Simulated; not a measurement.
## Angle-resolved view of the (100) face of CsCl-type AlCo (slab Al3Co4)

Aim: the bands that angle-resolved photoemission would see on the (100) face of CsCl-type AlCo (slab Al3Co4), and the vacuum level.

Program: an electronic-structure code. Level of theory: DFT, r2SCAN, plane-wave PAW, default files, scalar-relativistic, in the first sound run; inputs show where later runs differ. Results are calculated unless marked as measured.

Most raw output is cut from this account.

### Step 1. The starting structure

The structure is cubic, space group Pm-3m (No. 221). The conventional cell has a = 2.819 Å, b = 2.819 Å, c = 2.819 Å, α = 90.00°, β = 90.00°, γ = 90.00°. Nearest to Co lie 8 Al at 2.44 Å. Al has 8 Co at 2.44 Å nearest. Farther neighbours are not listed.

### Step 2. The crystal that the slab is cut from

The crystal itself, as given and without relaxation, is the reference for what the surface changes.

Input file input.yaml:

```yaml
crystal:
  lattice:
    - [2.81940321, 0.0, 0.0]
    - [0.0, 2.81940321, 0.0]
    - [0.0, 0.0, 2.81940321]
  atoms:
    - { symbol: Co, position: [0.5, 0.5, 0.5], spin: 2.0 }
    - { symbol: Al, position: [0.0, 0.0, 0.0] }
magnetization:
  spin_polarized: true
kpoints:
  mp_grid: { grid: [14, 14, 14] }
scf:
  occupations: { method: fermi_dirac, width: 0.05 }
  n_extra_bands: 12
hamiltonian:
  xc: r2scan
  pseudopotentials: { kind: paw }
output:
  forces: true
  stress: true
  efg: { contact_densities: true }
  dos:
    projected: true
    de: 0.05
    e_range: [-30, 12]
    nscf_kmesh: { grid: [20, 20, 20] }
```

Command:

```console
dft run input.yaml --threads 4 --pin off --max-ram 8192MiB --backend cpu --events-out ev --progress --plain --runs-dir out
```

Wall time 11 s (4 threads of AMD EPYC 7B13 (Zen 3), shared host); peak memory 0.6 GiB.

Numbers from this step:

```yaml
free_energy: -5673.0246 eV
energy_at_zero_smearing: -5673.0214 eV
smearing_term_ts: 0.006260 eV
fermi_energy: 14.95 eV
magnetization: 0.09808 μB
absolute_magnetization: 0.2022 μB
site_moments: 0.1467, -0.01219 μB
symmetry_operations: 48
pressure: 1.007 GPa
zero_of_energy: Fermi level
share_of_occupied_states_in_no_projected_shell: 0.0162 of the occupied states in the window
dos_at_the_fermi_level: 0.5683 states/eV/cell
```

Recipe: projected DOS times atomic cross section and asymmetry factor (linear light, 54.7° from the polarisation), occupied states only, Fermi edge at 300 K, a Lorentzian width of 0.05 eV growing by 0.08 eV per eV of binding energy, and a resolution of 0.35 eV. Curves are cut 10 eV under the photon energy, above any shell that the free atom's threshold puts out of reach, or at the lower edge of the window: 11.2 eV at 21.2 eV, 13.4 eV at 40.8 eV, 13.4 eV at 60 eV, 13.4 eV at 1486.7 eV and 13.4 eV at 9251.7 eV. Matrix elements of the solid and inelastic losses aren't modelled, nor non-dipole terms, which matter above 3 keV.

How the area divides among the shells (%):

| shell | 21.2 eV | 40.8 eV | 60 eV | 1486.7 eV | 9251.7 eV |
| --- | --- | --- | --- | --- | --- |
| Co 4s | 0.3 | 0.3 | 0.2 | 3.7 | 37.3 |
| Co 3d | 94.7 | 96.3 | 97.1 | 88.1 | 32.0 |
| Al 3s | 2.0 | 1.2 | 0.9 | 6.0 | 28.0 |
| Al 3p | 2.6 | 2.2 | 1.8 | 1.9 | 1.6 |

Cross sections used, in Mb an electron:

| shell | 21.2 eV | 40.8 eV | 60 eV | 1486.7 eV | 9251.7 eV |
| --- | --- | --- | --- | --- | --- |
| Co 4s | 0.043 | 0.056 | 0.044 | 3.4e-4 | 6.1e-6 |
| Co 3d | 0.70 | 1.3 | 1.2 | 5.2e-4 | 3.3e-7 |
| Al 3s | 0.15 | 0.15 | 0.11 | 3.5e-4 | 2.9e-6 |
| Al 3p | 0.070 | 0.10 | 0.084 | 4.0e-5 | 5.9e-8 |

At the Fermi level the DOS is 0.57 states/eV a cell, and on the broadened curves Co 3d holds 78 % of the total there.

### Step 3. Relaxing the atoms

System of this step: Al3Co4. The cell holds 7 atoms: 4 Co and 3 Al. Its edges and angles: a = 2.819 Å, b = 2.819 Å, c = 21.458 Å, α = 90.0°, β = 90.0°, γ = 90.0°. It derives from AlCo. How the cell was made: not stoichiometric; both faces alike. Regions: L1, 1 atom (1 Co); L2, 1 atom (1 Al); L3, 1 atom (1 Co); mid, 1 atom (1 Al); rest, 3 atoms (2 Co and 1 Al). Vacuum lies along c.

Levels and vacuum steps follow bond lengths, so the atoms are relaxed first. 3 atoms are held to stand for the bulk.

Input file input.yaml:

```yaml
crystal:
  lattice:
    - [2.81940321, 0.0, 0.0]
    - [0.0, 2.81940321, 0.0]
    - [0.0, 0.0, 21.45820963]
  atoms:
    - { symbol: Co, position: [0.5, 0.5, 0.697085632], spin: 2.0 }
    - { symbol: Al, position: [1.0, 1.0, 0.631390422] }
    - { symbol: Co, position: [0.5, 0.5, 0.565695211], spin: 2.0 }
    - { symbol: Al, position: [1.0, 1.0, 0.5] }
    - { symbol: Co, position: [0.5, 0.5, 0.434304789], spin: 2.0 }
    - { symbol: Al, position: [1.0, 1.0, 0.368609578] }
    - { symbol: Co, position: [0.5, 0.5, 0.302914368], spin: 2.0 }
magnetization:
  spin_polarized: true
kpoints:
  mp_grid: { grid: [10, 10, 1] }
scf:
  occupations: { method: fermi_dirac, width: 0.05 }
  n_extra_bands: 8
hamiltonian:
  xc: r2scan
  pseudopotentials: { kind: paw }
output:
  forces: true
  write_potential: true
  volumetric_format: []
relax:
  f_tol: 0.03
  max_steps: 45
  constraints: [{ sites: [2, 3, 4] }]
```

Run time: 59 s. Hardware: 4 threads; peak memory 1.3 GiB; 3.7 min of CPU time.

Step by step:

| step | energy less that of the first step (eV) | largest force component (eV/Å) |
| --- | --- | --- |
| 1 | 0.0000 | 0.8842 |
| 2 | -0.1072 | 0.4070 |
| 3 | -0.1367 | 0.0214 |
| 4 | -0.1367 | 0.0214 |

The run keeps the 16 symmetry operations that it works with, so distortions that break them were not tested.

The atoms that moved most (Å):

| atom | dx | dy | dz | length |
| --- | --- | --- | --- | --- |
| Co1 | 0.000 | 0.000 | 0.177 | 0.177 |
| Co7 | 0.000 | 0.000 | -0.177 | 0.177 |
| Al6 | 0.000 | 0.000 | -0.053 | 0.053 |
| Al2 | 0.000 | 0.000 | 0.053 | 0.053 |

This step gave:

```yaml
free_energy: -22147.7867 eV
energy_at_zero_smearing: -22147.7793 eV
smearing_term_ts: 0.01472 eV
fermi_energy: 4.777 eV
magnetization: 3.385 μB
absolute_magnetization: 4.212 μB
site_moments: 1.736, -0.04021, 0.05604, -0.009155, 0.05604, -0.04021, 1.736 μB
symmetry_operations: 16
work_function_upper_face: 4.374 eV
work_function_lower_face: 4.374 eV
```

The relaxation ends 20 meV an atom lower, with a largest force component of 0.021 eV/Å on the free atoms.

### Step 4. Layer-resolved bands, DOS and potential

This is the main run. States are solved along the surface zone's path and weighed by where they lie along the normal, since photoemission sees the top layers.

Input file input.yaml:

```yaml
crystal:
  lattice:
    - [2.81940321, 0.0, 0.0]
    - [0.0, 2.81940321, 0.0]
    - [0.0, 0.0, 21.45820963]
  atoms:
    - { symbol: Co, position: [0.5, 0.5, 0.7053334075], spin: 2.0 }
    - { symbol: Al, position: [1.0, 1.0, 0.6338388241] }
    - { symbol: Co, position: [0.5, 0.5, 0.565695211], spin: 2.0 }
    - { symbol: Al, position: [1.0, 1.0, 0.5] }
    - { symbol: Co, position: [0.5, 0.5, 0.434304789], spin: 2.0 }
    - { symbol: Al, position: [1.0, 1.0, 0.3661611759] }
    - { symbol: Co, position: [0.5, 0.5, 0.2946665925], spin: 2.0 }
magnetization:
  spin_polarized: true
kpoints:
  mp_grid: { grid: [14, 14, 1] }
scf:
  occupations: { method: fermi_dirac, width: 0.05 }
  n_extra_bands: 8
hamiltonian:
  xc: r2scan
  pseudopotentials: { kind: paw }
output:
  forces: true
  write_potential: true
  volumetric_format: []
  efg: { contact_densities: true }
  dos:
    projected: true
    de: 0.05
    e_range: [-30, 12]
    method: { smearing: { sigma: 0.15, scheme: gaussian } }
  eigenstates:
    kpoints:
      - [0.5, 0.5, 0.0]
      - [0.475, 0.475, 0.0]
      - [0.45, 0.45, 0.0]
      - [0.425, 0.425, 0.0]
      - [0.4, 0.4, 0.0]
      - [0.375, 0.375, 0.0]
      # [... 40 more points ...]
      - [0.5, 0.42857143, 0.0]
      - [0.5, 0.46428571, 0.0]
    e_range: [-8.0, 4.0]
    unfold:
      supercell_matrix: [[1, 0, 0], [0, 1, 0], [0, 0, 1]]
      layers:
        axis: 3
        edges: [0.108258, 0.400233, 0.400333, 0.599667, 0.599767, 0.891741]
```

Wall time 98 s (4 threads); peak memory 1.4 GiB.

Numbers from this step:

| Property | Result |
| --- | --- |
| free energy | -22147.7872 eV |
| energy at zero smearing | -22147.7803 eV |
| smearing term TS | 0.01372 eV |
| Fermi energy | 4.760 eV |
| magnetization | 3.475 μB |
| absolute magnetization | 4.235 μB |
| site moments | 1.758, -0.03888, 0.06783, -0.008572, 0.06783, -0.03888, 1.758 μB |
| share of occupied states in no projected shell | 0.016 of the occupied states in the window |
| DOS at the Fermi level | 1.679 states/eV/cell |
| work function, upper face | 4.384 eV |
| work function, lower face | 4.384 eV |

A(k,E), total, spin up over k along the path and E. Zero: Fermi level.

Ten even steps from '_' (0.0 eV⁻¹) to '@' (10.9 eV⁻¹), each cell a mean:
```
====--..__::..__..______________....--..______..______..====
==::____..__::____..__________..______..::::..............==
________....__..____..........____________..__________....__
__..........____..______________..::________________......__
__....::__________..............____::____________..::..____
--::::..____..________________________--::..::::--++==--==--
::--..__..____..________________________........--::::::::::
__..--::__........________________..::::..__..--::........__
##++--==--..__..==####******##%%##++====++****==--::----++##
..--++##@@@@%%%%##****%%%%%%%%**##%%%%%%@@@@##++==++##**--..
======++**%%@@@@%%##**********++++++##++====++**##%%++======
__________....--==****++++++******==----====----::..________
======++++##@@%%**++====--======++++==++++******++++==++====
**++--++**++----::::::::::::::::--++----::--::------::::==**
++**##++--::__....................::--::..__......--++##**++
--::..______..______..........______....__..______..::::::--
::::....______..__________________..__..______..::::--....::
__........______..______________..______::----::::::......__
______..__..______....______....______......::::....________
______....__..________......________..__..----::..__________
______________..__________________..____..__________________
________________..______________..____..____________________
```
Columns: k along the path (Å⁻¹) from 0 to 3.80; rows upwards: E (eV) from -7.7 to 3.07.

A(k,E), total, spin dn over k along the path and E. Zero: Fermi level.

Ten even steps from '_' (0.0 eV⁻¹) to '@' (11.5 eV⁻¹), each cell a mean:
```
::::..__........__..__________..________....................
--..____::......____..........________________________..::--
__......__::........::------::....----------------==++--..__
....====--....--****--......::++**++::________::--::____....
::..__::--::::::__..::------::..__..--==------..________....
**++..________________________________..----------::--++****
----++::__________________________________________::--------
::..::====--::....::++##%%##++----------------====::--::::::
::--==**%%@@%%@@@@@@##++==++##%%##**++++**####%%%%##**==--::
====++++++**####++====------==++**%%%%%%****++====####++====
--==--::::--::--======--------======--++++====----....--==--
..________::========++++++++++==::........::----....______..
--::::::::==--::..____..............____..____..........::--
--========..____..______________..::::::__________....::==--
----::____....______............____::..............--==----
......______________________________..____________..::::....
........______..______________________..______..--::::......
____......______________________..______::----::::::....____
__________..________..______..__________......::....________
______..____..________......________..__..::::::..__________
____________________________________________________________
________..____________________________..____________________
```
Columns: k along the path (Å⁻¹) from 0 to 3.80; rows upwards: E (eV) from -7.7 to 3.07.

A(k,E), top over k along the path and E. Zero: Fermi level.

Ten even steps from '0' (0.0 eV⁻¹) to '9' (5.0 eV⁻¹), each cell a mean:
```
343102111100000111211112211232
630021110111111100012211111236
012111111134544112333443345420
024432137621112565200002321120
111233320134443101233331011101
751000100000000000010000122367
025210000000000000000000223320
211343212246664334554457433112
665457787642224565568997875466
358865455555666567778764458853
665578889998888765642234564466
100012334666566664223333210001
655667775433333344455555554556
764444332211111235432323332367
345321111122222111322112235643
322000100011111000110100023223
011100010000000001011001433110
000110001000000010003443320000
000111000110001100011222100000
000010100001110000102121000000
000001010000000001011000000000
000001001000000010010000000000
```
Columns: k along the path (Å⁻¹) from 0 to 3.80; rows upwards: E (eV) from -7.7 to 3.07.

A(k,E), middle over k along the path and E. Zero: Fermi level.

Values in eV⁻¹, 12 rows by 16 columns, each cell a mean:
```
3.1 0.8 1.0 1.7 0.5 0.4 0.3 0.4 0.9 0.4 0.6 0.6 0.7 0.9 1.2 2.9
0.5 1.4 1.9 1.0 0.8 0.6 0.4 0.5 0.8 1.2 0.2 0.4 0.4 0.5 1.0 0.7
2.2 2.1 1.1 0.5 0.6 1.0 1.4 1.2 0.9 2.2 2.9 2.1 2.6 3.0 2.7 2.2
4.9 2.5 0.9 0.5 0.4 0.2 0.3 0.3 0.2 0.2 1.0 1.9 1.9 2.9 3.4 4.8
3.0 4.9 5.0 3.6 6.6 8.6 8.7 8.6 8.0 5.7 4.4 4.4 5.4 3.8 4.3 3.1
3.3 4.3 6.8 9.1 7.1 4.7 4.5 4.7 5.9 8.1 9.2 8.6 6.5 6.7 4.6 3.3
1.6 1.2 2.1 4.8 4.1 4.5 4.6 4.6 4.0 2.3 2.2 3.4 3.7 2.0 1.4 1.6
5.2 5.5 4.9 1.6 1.4 1.4 1.2 1.3 1.5 2.8 1.8 0.3 0.8 2.4 3.6 5.1
2.6 1.6 0.2 1.0 0.4 0.4 0.6 0.5 0.3 1.2 1.3 0.7 0.6 1.4 3.1 2.5
1.8 1.6 0.8 0.1 0.8 0.3 0.1 0.1 0.9 0.2 1.1 1.7 2.1 3.0 2.2 1.8
0.1 0.8 0.8 0.6 0.1 0.7 1.0 0.9 0.2 0.3 1.1 3.3 3.0 1.4 0.1 0.1
0.0 0.1 1.0 0.5 0.6 0.0 0.0 0.0 0.3 0.7 0.9 0.4 0.1 0.0 0.0 0.0
```
Columns: k along the path (Å⁻¹) from 0 to 3.80; rows upwards: E (eV) from -7.7 to 3.07.

Peaks of A(k,E) at the labelled points: for each region the eleven nearest the zero at most, each over 6 % of that point's highest, and the highest may be left out; weight and spread sum the levels within three half widths or 0.3 eV, so near peaks share levels. Peaks of the spectral function, the first 40 of 99 rows:

| point | weight on | E (eV) | A (1/eV) | weight near the peak | rms spread of levels (eV) |
| --- | --- | --- | --- | --- | --- |
| M | total | -2.04 | 16.12 | 5 | 0.097 |
| M | total | -1.96 | 16.81 | 5 | 0.097 |
| M | total | -1.52 | 14.11 | 5 | 0.118 |
| M | total | -1.28 | 20.75 | 7 | 0.146 |
| M | total | -1.14 | 15.82 | 6 | 0.135 |
| M | total | -0.9 | 9.139 | 5 | 0.166 |
| M | total | -0.76 | 14.04 | 3 | 0.062 |
| M | total | 0.08 | 22.16 | 4 | 0.024 |
| M | total | 0.4 | 27 | 8 | 0.153 |
| M | total | 0.62 | 15.08 | 7 | 0.101 |
| M | total | 1.14 | 6.797 | 1 | 0 |
| M | top | -2.22 | 1.892 | 1.762 | 0.144 |
| M | top | -2.04 | 6.777 | 1.635 | 0.076 |
| M | top | -1.52 | 3.71 | 1.372 | 0.117 |
| M | top | -1.28 | 6.188 | 2.372 | 0.144 |
| M | top | -1.14 | 7.157 | 2.005 | 0.104 |
| M | top | -0.88 | 1.879 | 1.773 | 0.173 |
| M | top | -0.76 | 4.284 | 0.773 | 0.052 |
| M | top | 0.38 | 9.349 | 2.349 | 0.096 |
| M | top | 0.62 | 3.992 | 2.344 | 0.095 |
| M | top | 1.14 | 1.815 | 0.266 | 0 |
| M | top | 2.32 | 5.357 | 2.201 | 0.095 |
| M | middle | -2.22 | 4.541 | 2.474 | 0.237 |
| M | middle | -1.96 | 7.065 | 1.729 | 0.126 |
| M | middle | -1.52 | 6.683 | 2.254 | 0.119 |
| M | middle | -1.28 | 8.358 | 2.254 | 0.119 |
| M | middle | -0.9 | 5.387 | 1.452 | 0.066 |
| M | middle | -0.76 | 5.465 | 1.452 | 0.066 |
| M | middle | 0.08 | 21.33 | 3.982 | 0.024 |
| M | middle | 0.4 | 8.295 | 3.306 | 0.203 |
| M | middle | 0.62 | 7.092 | 2.31 | 0.104 |
| M | middle | 1.14 | 3.165 | 0.467 | 0 |
| M | middle | 2.32 | 4.063 | 1.598 | 0.102 |
| Γ | total | -1.7 | 15.09 | 10 | 0.152 |
| Γ | total | -1.62 | 17.83 | 10 | 0.152 |
| Γ | total | -1.44 | 15.32 | 7 | 0.19 |
| Γ | total | -1.18 | 15.4 | 7 | 0.193 |
| Γ | total | -1 | 17.72 | 8 | 0.152 |
| Γ | total | -0.92 | 15.74 | 12 | 0.187 |
| Γ | total | -0.88 | 15.91 | 10 | 0.135 |

The DOS has structure finer than the step of the table below, so its rows give means over 0.5 eV, whole bins alone (the curve runs from -13.1 to 2.83 eV). Peaks (eV: height): total -3.08: 9.25, -1.48: 16.2, 1.12: 6.31; Co 3d -3.08: 7.85, -1.48: 14.4, 1.12: 4.74; Al 3p -6.58: 0.828, -5.47: 0.867, -3.88: 1.98, -0.97: 1.02; Al 3s -7.78: 0.553, -6.58: 0.699, -5.97: 0.581, -5.47: 0.560; Co 4s -3.98: 0.375, -2.08: 0.594, -1.48: 0.433, 1.12: 0.347.

* holds the states left over by the projection beside any projected weight of its own. Table of DOS by E, zero at the Fermi level; means over each step; values in states/eV/cell:

| E (eV) | total | Co 3d | Al 3p | Al 3s | Co 4s | Co 4p* |
| --- | --- | --- | --- | --- | --- | --- |
| -12.0 | 0 | 0 | 0 | 0 | 8.6e-7 | 0 |
| -11.5 | 0.0350 | 1.7e-5 | 0.00293 | 0.0139 | 0.0181 | 1.1e-4 |
| -11.0 | 0.290 | 3.9e-4 | 0.0428 | 0.109 | 0.136 | 0.00121 |
| -10.5 | 0.333 | 0.00122 | 0.0829 | 0.117 | 0.130 | 0.00211 |
| -10.0 | 0.540 | 0.00334 | 0.151 | 0.198 | 0.183 | 0.00455 |
| -9.5 | 0.720 | 0.00887 | 0.250 | 0.247 | 0.207 | 0.00733 |
| -9.0 | 0.618 | 0.0133 | 0.242 | 0.204 | 0.151 | 0.00736 |
| -8.5 | 0.992 | 0.0275 | 0.374 | 0.369 | 0.208 | 0.0142 |
| -8.0 | 1.04 | 0.0468 | 0.407 | 0.385 | 0.180 | 0.0166 |
| -7.5 | 1.21 | 0.0827 | 0.503 | 0.427 | 0.181 | 0.0200 |
| -7.0 | 1.09 | 0.115 | 0.446 | 0.380 | 0.127 | 0.0191 |
| -6.5 | 1.61 | 0.244 | 0.660 | 0.518 | 0.165 | 0.0271 |
| -6.0 | 1.73 | 0.399 | 0.671 | 0.471 | 0.160 | 0.0262 |
| -5.5 | 2.05 | 0.613 | 0.763 | 0.474 | 0.171 | 0.0286 |
| -5.0 | 1.74 | 0.608 | 0.693 | 0.259 | 0.155 | 0.0223 |
| -4.5 | 2.19 | 0.888 | 0.838 | 0.237 | 0.192 | 0.0307 |
| -4.0 | 5.20 | 2.88 | 1.69 | 0.230 | 0.336 | 0.0631 |
| -3.5 | 6.92 | 4.90 | 1.51 | 0.191 | 0.232 | 0.0816 |
| -3.0 | 8.27 | 6.93 | 1.08 | 0.0748 | 0.0902 | 0.0964 |
| -2.5 | 6.07 | 5.03 | 0.649 | 0.0571 | 0.229 | 0.105 |
| -2.0 | 13.5 | 11.9 | 0.769 | 0.0987 | 0.492 | 0.208 |
| -1.5 | 15.5 | 13.8 | 0.863 | 0.101 | 0.398 | 0.286 |
| -1.0 | 13.0 | 11.2 | 0.911 | 0.128 | 0.351 | 0.339 |
| -0.5 | 4.60 | 3.63 | 0.572 | 0.0485 | 0.185 | 0.163 |
| 0.0 | 1.70 | 1.08 | 0.358 | 0.0291 | 0.120 | 0.114 |
| 0.5 | 3.02 | 2.14 | 0.542 | 0.0661 | 0.156 | 0.117 |
| 1.0 | 5.00 | 3.64 | 0.708 | 0.151 | 0.297 | 0.207 |
| 1.5 | 4.02 | 2.79 | 0.607 | 0.133 | 0.256 | 0.232 |
| 2.0 | 3.27 | 1.89 | 0.680 | 0.103 | 0.316 | 0.277 |
| 2.5 | 1.92 | 0.519 | 0.457 | 0.0874 | 0.565 | 0.296 |

[end of part 1 of 2]

[Logs are printed without paths, hosts, clocks, repeated set-up lines and the standing remarks that a program may print on its own settings, such as how far it seeks lower states.]

[Hosts, paths, dates, database ids (printed as entryN), source tags and the programs' standing remarks are cut or masked in the printed files.]

[Maps of the electrostatic potential energy from the program leave out the sawtooth potential of an applied field or a dipole correction, so their vacuum need not be flat; work functions include it.]
